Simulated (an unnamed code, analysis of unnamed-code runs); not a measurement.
# Na2WO4 (Fd-3m): Ir_W, q = −2

Aim: the structure, spin and electronic states of Ir_W in Na2WO4 (Fd-3m) with charge −2. The model is a cell of 56 host atoms with 1 W taken out and 1 Ir put in.

Method: plane-wave PAW DFT, PBEsol; relaxation and single points of a defect supercell at fixed charge in a uniform background, in the unnamed code.

### 1. The starting structure

The cell holds 56 atoms: 16 Na, 7 W, 1 Ir and 32 O. Cell: a = 9.109 Å, b = 9.109 Å, c = 9.109 Å, α = 90.0°, β = 90.0°, γ = 90.0°. It derives from Na2WO4 (space group Fd-3m). Nearest the centre at fractional (0.500, 0.500, 0.500): Ir24 at 0.00 Å, O53 at 1.79 Å, O52 at 1.79 Å, O47 at 1.79 Å, O42 at 1.79 Å, O26 at 3.75 Å, O29 at 3.75 Å, O31 at 3.75 Å. The cell carries charge −2.

Screening for the image-charge correction: ε∞ = 2.86, ε0 = 6.10, from a response run on this crystal (DFPT, PBEsol) at that run's own cell.

The cell's shortest repeat is 9.1 Å.

The run is spin-polarised, with the moment locked to 1 μB.

### 2. Geometry, PBEsol

Each atom starts 0.05 Å or so off its site in a random direction: a symmetric start keeps its symmetry, and would miss off-centre moves and Jahn–Teller distortions. Forces are taken at the zone centre alone. The cell holds 2 electrons more than the neutral one, with a uniform background that keeps it neutral on the whole. The electron count is odd, so at least one spin is unpaired; this run locks the moment at 1 μB.

Contents of qm2_M1.relax_smeared/input.yaml:

```yaml
crystal:
  lattice:
    - [9.10882359, 0.0, 0.0]
    - [0.0, 9.10882359, 0.0]
    - [0.0, 0.0, 9.10882359]
  atoms:
    - { symbol: Na, position: [0.125, 0.375, 0.375] }
    - { symbol: Na, position: [0.125, 0.875, 0.875] }
    - { symbol: Na, position: [0.625, 0.375, 0.875] }
    - { symbol: Na, position: [0.625, 0.875, 0.375] }
    - { symbol: Na, position: [0.375, 0.125, 0.375] }
    - { symbol: Na, position: [0.375, 0.625, 0.875] }
    - { symbol: Na, position: [0.875, 0.125, 0.875] }
    - { symbol: Na, position: [0.875, 0.625, 0.375] }
    - { symbol: Na, position: [0.375, 0.375, 0.125] }
    - { symbol: Na, position: [0.375, 0.875, 0.625] }
    - { symbol: Na, position: [0.875, 0.375, 0.625] }
    - { symbol: Na, position: [0.875, 0.875, 0.125] }
    - { symbol: Na, position: [0.125, 0.125, 0.125] }
    - { symbol: Na, position: [0.125, 0.625, 0.625] }
    - { symbol: Na, position: [0.625, 0.125, 0.625] }
    - { symbol: Na, position: [0.625, 0.625, 0.125] }
    - { symbol: W, position: [0.25, 0.25, 0.75] }
    - { symbol: W, position: [0.25, 0.75, 0.25] }
    - { symbol: W, position: [0.75, 0.25, 0.25] }
    - { symbol: W, position: [0.75, 0.75, 0.75] }
    - { symbol: W, position: [0.0, 0.0, 0.5] }
    - { symbol: W, position: [0.0, 0.5, 0.0] }
    - { symbol: W, position: [0.5, 0.0, 0.0] }
    - { symbol: Ir, position: [0.5, 0.5, 0.5] }
    - { symbol: O, position: [0.36327612, 0.13672388, 0.63672388] }
    - { symbol: O, position: [0.36327612, 0.63672388, 0.13672388] }
    - { symbol: O, position: [0.86327612, 0.13672388, 0.13672388] }
    - { symbol: O, position: [0.86327612, 0.63672388, 0.63672388] }
    - { symbol: O, position: [0.13672388, 0.36327612, 0.63672388] }
    - { symbol: O, position: [0.13672388, 0.86327612, 0.13672388] }
    - { symbol: O, position: [0.63672388, 0.36327612, 0.13672388] }
    - { symbol: O, position: [0.63672388, 0.86327612, 0.63672388] }
    - { symbol: O, position: [0.13672388, 0.13672388, 0.86327612] }
    - { symbol: O, position: [0.13672388, 0.63672388, 0.36327612] }
    - { symbol: O, position: [0.63672388, 0.13672388, 0.36327612] }
    - { symbol: O, position: [0.63672388, 0.63672388, 0.86327612] }
    - { symbol: O, position: [0.36327612, 0.36327612, 0.86327612] }
    - { symbol: O, position: [0.36327612, 0.86327612, 0.36327612] }
    - { symbol: O, position: [0.86327612, 0.36327612, 0.36327612] }
    - { symbol: O, position: [0.86327612, 0.86327612, 0.86327612] }
    - { symbol: O, position: [0.38672388, 0.11327612, 0.11327612] }
    - { symbol: O, position: [0.38672388, 0.61327612, 0.61327612] }
    - { symbol: O, position: [0.88672388, 0.11327612, 0.61327612] }
    - { symbol: O, position: [0.88672388, 0.61327612, 0.11327612] }
    - { symbol: O, position: [0.11327612, 0.38672388, 0.11327612] }
    - { symbol: O, position: [0.11327612, 0.88672388, 0.61327612] }
    - { symbol: O, position: [0.61327612, 0.38672388, 0.61327612] }
    - { symbol: O, position: [0.61327612, 0.88672388, 0.11327612] }
    - { symbol: O, position: [0.11327612, 0.11327612, 0.38672388] }
    - { symbol: O, position: [0.11327612, 0.61327612, 0.88672388] }
    - { symbol: O, position: [0.61327612, 0.11327612, 0.88672388] }
    - { symbol: O, position: [0.61327612, 0.61327612, 0.38672388] }
    - { symbol: O, position: [0.38672388, 0.38672388, 0.38672388] }
    - { symbol: O, position: [0.38672388, 0.88672388, 0.88672388] }
    - { symbol: O, position: [0.88672388, 0.38672388, 0.88672388] }
    - { symbol: O, position: [0.88672388, 0.88672388, 0.38672388] }
  host:
    repeats: [1, 1, 1]
    atoms:
      - { symbol: Na, position: [0.125, 0.375, 0.375] }
      - { symbol: Na, position: [0.125, 0.875, 0.875] }
      # ... 54 more atoms of the perfect host
total_charge: -2
basis:
  ecutwfc: 420
  xc_grid: 2
hamiltonian:
  xc: pbesol
  pseudopotentials: { kind: paw, paw: { folder: soft_1 }, xc_functional: pbe }
kpoints:
  mp_grid: { grid: [1, 1, 1] }
magnetization:
  spin_polarized: true
  initial_magnetization: 1
  spin_locking: { lock_magnetization: hard }
scf:
  occupations: { method: fermi_dirac, width: 0.01 }
  max_iter: 100
output:
  forces: true
  charged_corrections:
    epsilon: 2.86
    static_epsilon: 6.1
    defect_position: [0.5, 0.5, 0.5]
relax:
  f_tol: 0.01
  max_steps: 80
  random_displacement: { amplitude: 0.05, seed: 9294 }
checkpoint:
  write: "../qm2_M1.relax_smeared.run"
  compress: false
  write_wavefunctions: true
  write_every: 100000
```

Command:

```
$ dft run input.yaml --threads 4 --pin off --max-ram 11304MiB --backend cpu --events-out ev --progress --plain --runs-dir out
```

Numbers of over 12 decimals in the logs are rounded to 6 here.

What it wrote:

```text
[... repeated set-up lines and file paths are left out, and long positions are rounded to six places ...]
Engine: dft, aarch64-unknown-linux-gnu
Pseudopotentials: kind: paw
Pseudopotential: Na, paw, valence charge 9, recommended cutoff 420 eV (normal), soft_1/Na.paw
Pseudopotential: W, paw, valence charge 14, recommended cutoff 420 eV (normal), soft_1/W.paw
Pseudopotential: Ir, paw, valence charge 17, recommended cutoff 420 eV (normal), soft_1/Ir.paw
Pseudopotential: O, paw, valence charge 6, recommended cutoff 420 eV (normal), soft_1/O.paw
Functional definition: PBEsol
  exchange = pbesol_x
  correlation = pbesol_c
Crystal: 56 atoms, lattice volume = 755.765 Å³
Basis set: ecut = 420 eV, 14771 PW (Γ), exchange–correlation on 128×128×128 points (8 copies of the dense FFT grid, shifted against one another)
Bands: 283, of which v1, the nominal top of the filled ones, is band 227 counted from 1 (226 counted from 0)
Symmetry: 1 space group operations
k-points: 1
Non-local potential: Na, projectors of the file, l = 0: 3, l = 1: 2, l = 2: 1
Non-local potential: W, projectors of the file, l = 0: 3, l = 1: 2, l = 2: 2, l = 3: 1
Non-local potential: Ir, projectors of the file, l = 0: 3, l = 1: 2, l = 2: 2, l = 3: 1
Non-local potential: O, projectors of the file, l = 0: 2, l = 1: 2, l = 2: 1
PAW form: soft (Blöchl's): semilocal exchange-correlation on the pseudo side does not see the compensation charge
PAW frozen core: Na, regenerated for the run's functional, and the local potential with it (the file was generated under x = pbe(κ = 0.804, μ = 0.219515), c = pbe(β = 0.066725))
PAW frozen core: W, regenerated for the run's functional, and the local potential with it (the file was generated under x = pbe(κ = 0.804, μ = 0.219515), c = pbe(β = 0.066725))
PAW frozen core: Ir, regenerated for the run's functional, and the local potential with it (the file was generated under x = pbe(κ = 0.804, μ = 0.219515), c = pbe(β = 0.066725))
PAW frozen core: O, regenerated for the run's functional, and the local potential with it (the file was generated under x = pbe(κ = 0.804, μ = 0.219515), c = pbe(β = 0.066725))
PAW one-centre angular grid: Na, 110 points (default); XC on 64 Gauss nodes
PAW one-centre angular grid: W, 590 points (default); XC on 64 Gauss nodes
PAW one-centre angular grid: Ir, 590 points (default); XC on 64 Gauss nodes
PAW one-centre angular grid: O, 110 points (default); XC on 64 Gauss nodes
Initial density: superposition of atomic densities (chi_scale 0.1, normalization cell, long waves kept (reshape's long-wave potential 0.18 eV rms))
Starting moments: Σ|m| = 1 μB on 56 of 56 sites
Initial wavefunctions: pseudopotential atomic-orbital guess
Functional: x = pbesol(κ = 0.804, μ = 0.123457), c = pbesol(β = 0.046)
SCF iter   1: F=—  HF=-125147.198130 eV  |F-HF|=—  |Δ(HF+E_count)|=         —  Δρ=4.57e-2 (↑4.51e-2 ↓4.57e-2)  dr2=1.07e2  dr2_m=9.70e-2  M=1.000 μB ∫|m|=1.025 μB  β_m=0.30  ethr=3.10e-3  ⟨swp⟩=6.0  Hψ=1976  notcnv=0
preconditioner: auto → Kerker (q_TF=auto, 2.505 Å⁻¹)  [metal: Δε(μ)=0.007 eV  Ē_g=11.719 eV  σ=0.010 eV  W_gap=0.18  n_scr=202 (ndim 8)  ℏωp=21.7 eV  f_vac=0.000  D(μ)=48.43/eV (n_scr^D=484)]
spin=Collinear: Kerker preconditioning applied to the charge; magnetization (m = ρ↑ − ρ↓) channel mixes plain (no charge-response kernel on spin).
SCF iter   2: F=—  HF=-125160.549154 eV  |F-HF|=—  |Δ(HF+E_count)|=    1.34e1  Δρ=3.27e-2 (↑3.24e-2 ↓3.27e-2)  dr2=7.08e1  dr2_m=9.06e-2  M=1.000 μB ∫|m|=1.033 μB  β_m=0.65  ethr=3.10e-3  ⟨swp⟩=3.0  Hψ=1029  notcnv=0  defer=97
SCF iter   3: F=—  HF=-125178.649231 eV  |F-HF|=—  |Δ(HF+E_count)|=    1.81e1  Δρ=1.51e-2 (↑1.17e-2 ↓1.51e-2)  dr2=1.41e1  dr2_m=1.89e-1  M=1.000 μB ∫|m|=1.049 μB  β_m=0.75  ethr=3.10e-3  ⟨swp⟩=4.0  Hψ=1244  notcnv=0  defer=99
SCF iter   4: F=—  HF=-125176.031383 eV  |F-HF|=—  |Δ(HF+E_count)|=    2.62e0  Δρ=7.09e-3 (↑7.09e-3 ↓6.41e-3)  dr2=2.94e0  dr2_m=4.45e-2  M=1.000 μB ∫|m|=1.079 μB  β_m=0.87  ethr=3.10e-3  ⟨swp⟩=4.0  Hψ=982  notcnv=0  defer=96
SCF iter   5: F=—  HF=-125176.969992 eV  |F-HF|=—  |Δ(HF+E_count)|=   9.39e-1  Δρ=3.53e-3 (↑3.53e-3 ↓3.42e-3)  dr2=8.22e-1  dr2_m=3.06e-3  M=1.000 μB ∫|m|=1.080 μB  β_m=0.94  ethr=6.49e-4  ⟨swp⟩=4.5  Hψ=994  notcnv=0  defer=90
SCF iter   6: F=—  HF=-125176.801088 eV  |F-HF|=—  |Δ(HF+E_count)|=   1.69e-1  Δρ=2.06e-3 (↑2.01e-3 ↓2.06e-3)  dr2=2.37e-1  dr2_m=1.57e-3  M=1.000 μB ∫|m|=1.098 μB  β_m=0.96  ethr=1.82e-4  ⟨swp⟩=4.5  Hψ=981  notcnv=0  defer=90
SCF iter   7: F=—  HF=-125176.853360 eV  |F-HF|=—  |Δ(HF+E_count)|=         —  Δρ=9.61e-4 (↑9.61e-4 ↓9.08e-4)  dr2=3.56e-2  dr2_m=7.28e-4  M=1.000 μB ∫|m|=1.118 μB  β_m=0.96  ethr=5.23e-5  ⟨swp⟩=6.0  Hψ=911  notcnv=0  defer=90
SCF iter   8: F=—  HF=-125176.857093 eV  |F-HF|=—  |Δ(HF+E_count)|=   3.73e-3  Δρ=5.52e-4 (↑5.03e-4 ↓5.52e-4)  dr2=6.28e-3  dr2_m=9.05e-5  M=1.000 μB ∫|m|=1.115 μB  β_m=0.89  ethr=7.86e-6  ⟨swp⟩=5.0  Hψ=1076  notcnv=0  defer=90
SCF iter   9: F=—  HF=-125176.858942 eV  |F-HF|=—  |Δ(HF+E_count)|=   1.85e-3  Δρ=1.82e-4 (↑1.82e-4 ↓1.61e-4)  dr2=9.46e-4  dr2_m=9.11e-6  M=1.000 μB ∫|m|=1.111 μB  β_m=0.94  ethr=1.39e-6  ⟨swp⟩=4.0  Hψ=1041  notcnv=0  defer=90
SCF iter  10: F=—  HF=-125176.859404 eV  |F-HF|=—  |Δ(HF+E_count)|=   4.62e-4  Δρ=7.84e-5 (↑7.84e-5 ↓7.76e-5)  dr2=1.80e-4  dr2_m=6.34e-7  M=1.000 μB ∫|m|=1.110 μB  β_m=0.91  ethr=2.09e-7  ⟨swp⟩=2.0  Hψ=798  notcnv=0  defer=90
SCF iter  11: F=—  HF=-125176.859469 eV  |F-HF|=—  |Δ(HF+E_count)|=   6.57e-5  Δρ=2.74e-5 (↑2.74e-5 ↓2.72e-5)  dr2=1.86e-5  dr2_m=1.45e-7  M=1.000 μB ∫|m|=1.110 μB  β_m=0.88  ethr=3.96e-8  ⟨swp⟩=2.0  Hψ=827  notcnv=0  defer=90
SCF iter  12: F=—  HF=-125176.859478 eV  |F-HF|=—  |Δ(HF+E_count)|=   8.45e-6  Δρ=5.71e-6 (↑5.71e-6 ↓5.70e-6)  dr2=1.16e-6  dr2_m=1.65e-8  M=1.000 μB ∫|m|=1.110 μB  β_m=0.94  ethr=4.11e-9  ⟨swp⟩=2.0  Hψ=826  notcnv=0  defer=90
SCF iter  13: F=-125176.859479 eV  HF=-125176.859479 eV  |F-HF|=8.54e-8  |Δ(HF+E_count)|=   1.03e-6  Δρ=2.83e-6 (↑2.83e-6 ↓2.64e-6)  dr2=1.90e-7  dr2_m=1.18e-9  M=1.000 μB ∫|m|=1.110 μB  ethr=2.55e-10  ⟨swp⟩=2.0  Hψ=1577  notcnv=0
SCF 1 converged in 13 iterations: F = -125176.859479 eV  dr2 = 1.90e-7
  greatest PAW one-centre occupation: 1.000 electrons in one spin orbital (limit 2), on the Ir atom at site 23 (counted from 0), in its partial waves of l = 0
relax step   1: F+E_penalty+E_count = -125176.85947873 eV  Δ(F+E_penalty+E_count) = +0.000e0 eV  max|allowed force component| = 4.221e0 eV/Å  Δτ_max = 0.0000 Å  (13 SCF iters, dr2 threshold 2.50e-6 eV, accepted)
[...]
relax step   8: F+E_penalty+E_count = -125179.76837918 eV  Δ(F+E_penalty+E_count) = -4.283e-2 eV  max|allowed force component| = 4.624e-1 eV/Å  Δτ_max = 0.0715 Å  (6 SCF iters, dr2 threshold 1.00e-4 eV, accepted)
relax step   9: F+E_penalty+E_count = -125179.76640562 eV  Δ(F+E_penalty+E_count) = +1.974e-3 eV  max|allowed force component| = 2.838e-1 eV/Å  Δτ_max = 0.1029 Å  (6 SCF iters, dr2 threshold 1.00e-4 eV, rejected (line search))
relax step  10: F+E_penalty+E_count = -125179.79155191 eV  Δ(F+E_penalty+E_count) = -2.317e-2 eV  max|allowed force component| = 1.295e-1 eV/Å  Δτ_max = 0.0501 Å  (9 SCF iters, accepted)
relax step  11: F+E_penalty+E_count = -125179.81356793 eV  Δ(F+E_penalty+E_count) = -2.202e-2 eV  max|allowed force component| = 5.122e-1 eV/Å  Δτ_max = 0.0951 Å  (9 SCF iters, dr2 threshold 1.32e-6 eV, accepted)
relax step  12: F+E_penalty+E_count = -125179.83104377 eV  Δ(F+E_penalty+E_count) = -1.748e-2 eV  max|allowed force component| = 2.969e-1 eV/Å  Δτ_max = 0.0431 Å  (6 SCF iters, dr2 threshold 2.06e-5 eV, accepted)
relax step  13: F+E_penalty+E_count = -125179.86588572 eV  Δ(F+E_penalty+E_count) = -3.484e-2 eV  max|allowed force component| = 8.368e-2 eV/Å  Δτ_max = 0.1743 Å  (6 SCF iters, dr2 threshold 2.96e-5 eV, accepted)
relax step  14: F+E_penalty+E_count = -125179.86944075 eV  Δ(F+E_penalty+E_count) = -3.555e-3 eV  max|allowed force component| = 9.060e-2 eV/Å  Δτ_max = 0.0340 Å  (8 SCF iters, dr2 threshold 5.56e-7 eV, accepted)
relax step  15: F+E_penalty+E_count = -125179.87030275 eV  Δ(F+E_penalty+E_count) = -8.620e-4 eV  max|allowed force component| = 7.751e-2 eV/Å  Δτ_max = 0.0148 Å  (7 SCF iters, dr2 threshold 6.52e-7 eV, accepted)
relax step  16: F+E_penalty+E_count = -125179.87077578 eV  Δ(F+E_penalty+E_count) = -4.730e-4 eV  max|allowed force component| = 4.434e-3 eV/Å  Δτ_max = 0.0056 Å  (4 SCF iters, dr2 threshold 4.40e-6 eV, accepted)
iter 1 solved again at ethr=2.80e-10 eV; its pass at ethr=3.10e-3 eV (dr2=1.27e-6 eV) is discarded
SCF iter   1: F=—  HF=-125179.870777 eV  |F-HF|=—  |Δ(HF+E_count)|=         —  Δρ=7.24e-6 (↑7.24e-6 ↓6.89e-6)  dr2=1.27e-6  dr2_m=2.21e-8  M=1.000 μB ∫|m|=1.074 μB  β_m=0.65  ethr=2.80e-10  ⟨swp⟩=1.0  Hψ=1488  notcnv=0  defer=89
SCF iter   2: F=—  HF=-125179.870777 eV  |F-HF|=—  |Δ(HF+E_count)|=   4.22e-7  Δρ=3.51e-6 (↑3.50e-6 ↓3.51e-6)  dr2=3.47e-7  dr2_m=6.55e-9  M=1.000 μB ∫|m|=1.074 μB  β_m=0.65  ethr=2.80e-10  ⟨swp⟩=2.0  Hψ=971  notcnv=0  defer=89
SCF iter   3: F=—  HF=-125179.870777 eV  |F-HF|=—  |Δ(HF+E_count)|=   1.46e-7  Δρ=1.05e-6 (↑1.05e-6 ↓1.05e-6)  dr2=4.04e-8  dr2_m=7.29e-10  M=1.000 μB ∫|m|=1.074 μB  β_m=0.69  ethr=7.65e-11  ⟨swp⟩=2.0  Hψ=971  notcnv=0  defer=89
SCF iter   4: F=-125179.870777 eV  HF=-125179.870777 eV  |F-HF|=6.56e-9  |Δ(HF+E_count)|=   1.71e-8  Δρ=6.08e-7 (↑5.20e-7 ↓6.08e-7)  dr2=1.19e-8  dr2_m=1.28e-10  M=1.000 μB ∫|m|=1.074 μB  ethr=8.91e-12  ⟨swp⟩=1.5  Hψ=1450  notcnv=0
SCF 17 converged in 4 iterations: F = -125179.870777 eV  dr2 = 1.19e-8
relax step  17: F+E_penalty+E_count = -125179.87077720 eV  Δ(F+E_penalty+E_count) = -1.424e-6 eV  max|allowed force component| = 2.555e-3 eV/Å  Δτ_max = 0.0000 Å  (4 SCF iters, accepted)
NSCF: frozen V_eff on 1 k-points
the band table was solved once a step of the walk had ended and its energy, with any forces and stress, was formed, with the checks that follow a solve (2077 applications of the Hamiltonian). They found nothing against the state; [...]
SCF converged after 4 iterations
Magnetization: 1.0000 μB (227.0000 up, 226.0000 down)
Absolute magnetization: 1.0769 μB (∫|ρ↑−ρ↓|, with the PAW one-centre terms)
Spin contamination: 0.0024 ħ² per cell (⟨S²⟩ above its minimum at these occupations)
Per-site moments (μB) at R_I (Å): [(0.00306409, 0.921048), (0.000588859, 0.973288), (-5.210541642896226e-5, 0.938343), [... 53 left out ...]
Free energy (F): -125179.870777 eV
Harris-Foulkes:  -125179.870777 eV  (|F-HF|=6.56e-9)
Internal energy: -125179.870777 eV  (E = F + TS)
E sigma→0 (E₀):  -125179.870777 eV
Fermi energy:    8.492749 (↑ 8.698096, ↓ 8.492395) eV
--- Per-component energies (eV) ---
  E_band       = -5913.758924
  E_kinetic    = 10665.224649
  E_local      = -43119.260087  (includes V_loc(G=0)·N_el)
  E_nonlocal   = 6195.672710
  E_hartree    = 15120.482612
  E_xc         = -4932.065512
  E_vxc        = -5523.293839  (∫ρ·V_xc dr)
  E_paw        = -77842.289843  (= ΣΔE_a)
  E_vpaw       = -4373.095688  (= ΣTr[D̂ρ^β])
  E_aug_tail   = 0.026773  (compensation charges beyond the density's cutoff)
  E_ewald      = -31271.484746
  E_core_change = 3.822667  (= ΣΔE_core)
  E_smearing   = -0.000000  (= −TS)
  E_closure    = 0.000000  (closes the sum)
  E_deformation_potential = -28.218420  (in the stress; not in F)
  Σ components = -125179.870777   (vs F -125179.870777, Δ=0.00e0)
--- Forces (eV/Å), atoms counted from 1 ---
  atom   1  Na    -0.00072927    -0.00037178    -0.00068126
  atom   2  Na    -0.00051043     0.00164461     0.00157334
  [... 21 atoms left out ...]
  atom  24  Ir    -0.00255314    -0.00036219    -0.00088030
  [... 1 atom left out ...]
  atom  26  O      0.00042031     0.00015684    -0.00113776
  [... 2 atoms left out ...]
  atom  29  O      0.00029906     0.00048578     0.00138035
  [... 1 atom left out ...]
  atom  31  O      0.00018775     0.00015294     0.00046994
  atom  32  O     -0.00021698     0.00041969    -0.00015287
  [... 1 atom left out ...]
  atom  34  O      0.00030170    -0.00022294     0.00120715
  [... 7 atoms left out ...]
  atom  42  O      0.00251200     0.00207451     0.00159864
  [... 4 atoms left out ...]
  atom  47  O      0.00158197     0.00212728     0.00044803
  [... 4 atoms left out ...]
  atom  52  O      0.00102568     0.00065692     0.00250187
  atom  53  O      0.00150307     0.00074266     0.00222768
  [... 3 atoms left out ...]
  max |Σ_I F_I| component: 9.87e-5 eV/Å
--- Charged-cell corrections in eV (Makov–Payne, q = -2.000 e, ε = 6.100) ---
  F (periodic)     = -125179.870777  (uncorrected; the corrections below are reported, never added to it)
  E_corr1          = +1.470600  (monopole, q²α_M/2εL)
  F Makov-Payne    = -125178.400177  (F + E_corr1; no measured alignment; for a localised charge, not one spread in a band: unchecked)
  no potential alignment in this run, which stands beside a crystal: run the host's input off dft write-host-input, and read the two finished runs by dft place-levels (neither reads a slab, a wire or a sheet, whose cell leaves a vacuum)
--- Band table (eV) ---
  k-point 0 ↑: bands = ["-85.2870", "-68.8231", "-68.8229", "-68.8229", [... 275 left out ...] "14.2252", "14.2520", "14.3081", "14.4000"]
  k-point 0 ↓: bands = ["-85.1534", "-68.8229", "-68.8228", "-68.8228", [... 275 left out ...] "14.2342", "14.2972", "14.3543", "14.4186"]
--- Relaxed structure (17 steps of the walk, 16 accepted, 0 SCFs on fresh bases) ---
  F+E_penalty+E_count = -125179.87077720 eV   max|allowed force component| = 2.555e-3 eV/Å
  atoms:
    - { symbol: Na, position: [0.145832, 0.385028, 0.384036] }
    - { symbol: Na, position: [0.121721, 0.872970, 0.872018] }
    [... 21 atoms left out ...]
    - { symbol: Ir, position: [0.525685, 0.526167, 0.525209] }
    [... 1 atom left out ...]
    - { symbol: O, position: [0.357699, 0.644317, 0.128326] }
    [... 2 atoms left out ...]
    - { symbol: O, position: [0.128771, 0.358294, 0.643320] }
    [... 1 atom left out ...]
    - { symbol: O, position: [0.643785, 0.358249, 0.128279] }
    - { symbol: O, position: [0.634251, 0.869207, 0.633837] }
    [... 1 atom left out ...]
    - { symbol: O, position: [0.128701, 0.644327, 0.357320] }
    [... 7 atoms left out ...]
    - { symbol: O, position: [0.370959, 0.619414, 0.618470] }
    [... 4 atoms left out ...]
    - { symbol: O, position: [0.618980, 0.371522, 0.618546] }
    [... 4 atoms left out ...]
    - { symbol: O, position: [0.618969, 0.619477, 0.370530] }
    - { symbol: O, position: [0.390806, 0.391271, 0.390183] }
    [... 3 atoms left out ...]
```

Run time: 3.4 min. Hardware: 4 threads of Arm Neoverse V1, shared host; peak memory 1.5 GiB; 13 min of CPU time.

Step by step:

```tsv
step	energy less that of the first step (eV)	largest force component (eV/Å)
1	0.0000	4.2212
2	-2.1374	0.9485
3	-2.5541	1.0187
4	-2.7263	0.8080
5	-2.8030	0.5505
6	-2.8467	0.5605
7	-2.8661	0.5773
8	-2.9089	0.4624
9	-2.9069	0.2838
10	-2.9321	0.1295
11	-2.9541	0.5122
12	-2.9716	0.2969
13	-3.0064	0.0837
14	-3.0100	0.0906
15	-3.0108	0.0775
16	-3.0113	0.0044
17	-3.0113	0.0026
```

Relaxation step 9 was tried and not accepted.

The atoms that moved most (Å, from the sites as typed, ahead of the random displacement, the mean shift of all atoms taken out):

```tsv
atom	dx	dy	dz	length
Ir24	0.234	0.234	0.234	0.405
Na1	0.190	0.087	0.086	0.226
Na5	0.086	0.189	0.086	0.225
Na9	0.086	0.086	0.188	0.224
W20	-0.098	-0.098	-0.098	0.170
O52	0.052	0.052	-0.143	0.161
O47	0.052	-0.143	0.052	0.161
O42	-0.143	0.051	0.051	0.161
```

The largest force component ends at 0.0026 eV/Å, within the tolerance of 0.01 eV/Å. The energy fell by 3.01 eV, counted from the randomly displaced start.

Neighbours of Ir24 at the end:

```tsv
atom	distance (Å)
O47	1.852
O42	1.852
O52	1.852
O53	2.129
W20	3.369
O36	3.423
O32	3.424
O28	3.424
```

(Continued in part 2 of 2.)

[Logs are printed without paths, hosts, clocks, repeated set-up lines and the standing remarks that a program may print on its own settings, such as how far it seeks lower states.]

[Hosts, paths, dates, database ids (printed as entryN), source tags and the programs' standing remarks are cut or masked in the printed files.]

[A defect's name tells the site on which it was built; relaxed atoms can leave that site.]

[For some hosts the program warned that the k-mesh of the response run may be too coarse for force constants and the static dielectric constant; such warnings are not shown here.]
